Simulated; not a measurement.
**Collinear magnetic orders of HoBi**

A self-consistent run ends on one state, which hangs on the start. Several orders of HoBi are therefore started and their energies compared.

Calculated with an electronic-structure code; PBEsol with U = 6 eV on Ho f; plane-wave spin-polarised DFT, collinear, default PAW files, self-consistent single point.

Report form: the programs' logs are mostly left out.

In doubt: a part-filled 4f shell, where there is one, can sit in one of many states (steps 2, 3, 4), so energies may not be the lowest and differences between runs may mislead; couplings from runs with rigid moments are approximate, which bears on exchange couplings and what follows from them; derivatives with an open 4f shell can jump between states (in some of the runs), which bears on exchange couplings and what follows from them.

### Step 1. The structure

It takes space group Fm-3m (No. 225, cubic). The conventional cell has a = 6.228 Å, b = 6.228 Å, c = 6.228 Å, α = 90.00°, β = 90.00°, γ = 90.00°. Nearest to Ho lie 6 Bi at 3.11 Å. Nearest to Bi lie 6 Ho at 3.11 Å. Farther neighbours are not listed.

### Step 2. Run 1 (ferro +)

The density is converged from the given moments; the state reached depends on that start.

All moments start parallel, the simplest order.

The input, input.yaml:

```yaml
crystal:
  lattice:
    - [0.0, 3.114, 3.114]
    - [3.114, 0.0, 3.114]
    - [3.114, 3.114, 0.0]
  atoms:
    - { symbol: Ho, position: [0.0, 0.0, 0.0], spin: 4.0 }
    - { symbol: Bi, position: [0.5, 0.5, 0.5] }
magnetization:
  spin_polarized: true
kpoints:
  mp_grid: { grid: [10, 10, 10] }
hamiltonian:
  xc: pbesol
  hubbard: { sites: [{ species: Ho, l: f, u_eff: 6.0 }] }
scf:
  occupations: { method: fermi_dirac, width: 0.15 }
checkpoint:
  write: ground.run
  compress: false
  write_wavefunctions: false
  write_every: 100000
```

Command:

```console
dft run input.yaml --threads 4 --pin off --max-ram 8192MiB --backend cpu --events-out ev --progress --plain --runs-dir out
```

Elapsed: 43 s, on 4 threads of Intel Xeon 6975P-C (Granite Rapids), shared host; peak memory 0.58 GiB.

Site moment by atom:

```csv
atom,site moment (μB)
Ho1,3.98
Bi2,-0.03
```

The run ends ferromagnetic, with moments up to 3.98 μB.

### Step 3. Start 2: antiferro q=(0,0,1/2) +−

Wavevectors q are in fractions of the reciprocal vectors of the first cell as typed.

Now an order with opposed moments, at the same cutoff and smearing.

This order needs a doubled cell of 4 atoms.

input.yaml, the sections that differ from step 2:

```yaml
crystal:
  lattice:
    - [0.0, 3.114, 3.114]
    - [3.114, 0.0, 3.114]
    - [6.228, 6.228, 0.0]
  atoms:
    - { symbol: Ho, position: [0.0, 0.0, 0.0], spin: 4.0 }
    - { symbol: Ho, position: [0.0, 0.0, 0.5], spin: -4.0 }
    - { symbol: Bi, position: [0.5, 0.5, 0.25] }
    - { symbol: Bi, position: [0.5, 0.5, 0.75] }
kpoints:
  mp_grid: { grid: [10, 10, 5] }
# magnetization, hamiltonian, scf, checkpoint: as in step 2
```

Run time: 2.8 min. Hardware: 4 threads; peak memory 1.1 GiB.

Site moment by atom:

```
atom  site moment (μB)
 Ho1              4.00
 Ho2             -4.00
 Bi3              0.00
 Bi4              0.00
```

The run ends antiferromagnetic, with moments up to 4.00 μB, 1.11 meV an atom below the first run in free energy.

### Step 4. Run 3 (antiferro q=(0,1/2,1/2) +−)

The cell is doubled to 4 atoms to hold this order.

This run holds the same structure in another cell (b 4.404 → 8.808 Å, c 8.808 → 7.628 Å, α 60.0 → 30.0°, β 60.0 → 54.7°).

input.yaml, the sections that differ from step 3:

```yaml
crystal:
  lattice:
    - [0.0, 3.114, 3.114]
    - [6.228, 0.0, 6.228]
    - [6.228, 3.114, 3.114]
  atoms:
    - { symbol: Ho, position: [0.0, 0.0, 0.0], spin: 4.0 }
    - { symbol: Ho, position: [0.0, 0.5, 0.0], spin: -4.0 }
    - { symbol: Bi, position: [0.5, 0.0, 0.5] }
    - { symbol: Bi, position: [0.5, 0.5, 0.5] }
kpoints:
  mp_grid: { grid: [10, 5, 10] }
# magnetization, hamiltonian, scf, checkpoint: as in step 3
```

Wall time 2.8 min (4 threads); peak memory 1.2 GiB.

Site moment by atom:

```
atom  site moment (μB)
 Ho1              3.99
 Ho2             -3.99
 Bi3              0.01
 Bi4             -0.01
```

The run ends antiferromagnetic, with moments up to 3.99 μB, 0.412 meV an atom below the first run in free energy.

### Step 5. The states side by side

Lowest of the starts tried; no proof of the ground state. Ranking, by row:

| typed order | final state | order kept | energy over the lowest (meV an atom) | energy (meV a magnetic atom) | largest moment (μB) | net moment (μB a cell) | atoms |
| --- | --- | --- | --- | --- | --- | --- | --- |
| antiferro q=(0,0,1/2) +- | antiferromagnetic | yes | 0 | 0 | 3.998 | 0 | 4 |
| antiferro q=(0,1/2,1/2) +- | antiferromagnetic | yes | 0.702 | 1.404 | 3.986 | 0 | 4 |
| ferro + | ferromagnetic | yes | 1.114 | 2.228 | 3.977 | 3.966 | 2 |

### Step 6. Against a Heisenberg model

Couplings from a run on the lowest state (rigid moments), the nearest shells, then any above a tenth of the largest J:

```csv
pair,distance (Å),mean J (meV),range within the shell (meV)
Ho–Ho,4.40,-0.0320,0.015
Ho–Ho,6.23,-0.132,0
Ho–Ho,7.63,-0.0100,0
Ho–Ho,8.81,0.00104,0
Ho–Ho,9.85,-0.00654,0
```

With E = −Σ J e·e over ordered pairs, summed pair by pair out to 10.79 Å, the orders cost (meV a magnetic atom):

| typed order | self-consistent | from the couplings |
| --- | --- | --- |
| antiferro q=(0,0,1/2) +- | 0.0 | 0.0 |
| antiferro q=(0,1/2,1/2) +- | 1.4 | 1.4 |
| ferro + | 2.2 | 2.4 |

### Step 7. Results

- lowest state found: antiferromagnetic (typed antiferro q=(0,0,1/2) +−)
- largest site moment in that state: 4.00 μB
- net moment a cell in that state: 0 μB
- next state: antiferromagnetic, 1.40 meV a magnetic atom higher

What this shows: Of the runs that finished, the antiferromagnetic state from the start «antiferro q=(0,0,1/2) +−» lies lowest, with moments up to 4.00 μB, 1.4 meV a magnetic atom below the next, another antiferromagnetic state. The two lowest states lie so close that the mesh, the functional or spin–orbit coupling could swap them. The moments on Ho change by no more than 1 % between the orders, so they keep their size. The couplings rank the orders as the self-consistent runs do; the largest miss is 0.219 meV, on an order at 2.23 meV.

What this leaves open: Only free energies at a smearing of 0.15 eV are compared; with states at the Fermi level the differences shift at zero width. Only 3 distinct end states were reached, which is no proof of the ground state: further patterns and wavevectors are not in the ranking. The cell is a database entry; whether it is the phase that this substance takes at low temperature was not checked, so the results belong to this structure alone. Open f shells have many stationary orbital fillings and no spin–orbit coupling acts here, so the state need not be the lowest and spin-only moments miss the orbital part.

[Logs and program files are shortened in this print: banners, set-up blocks, solver, clock and traceback lines can be left out without a mark of their own.]

[Logs are printed without paths, hosts, clocks, repeated set-up lines and the standing remarks that a program may print on its own settings, such as how far it seeks lower states.]

[Hosts, paths, dates, database ids (printed as entryN), source tags and the programs' standing remarks are cut or masked in the printed files.]

[Where a cell is said to come from a database of computed structures, the database is the Materials Project.]
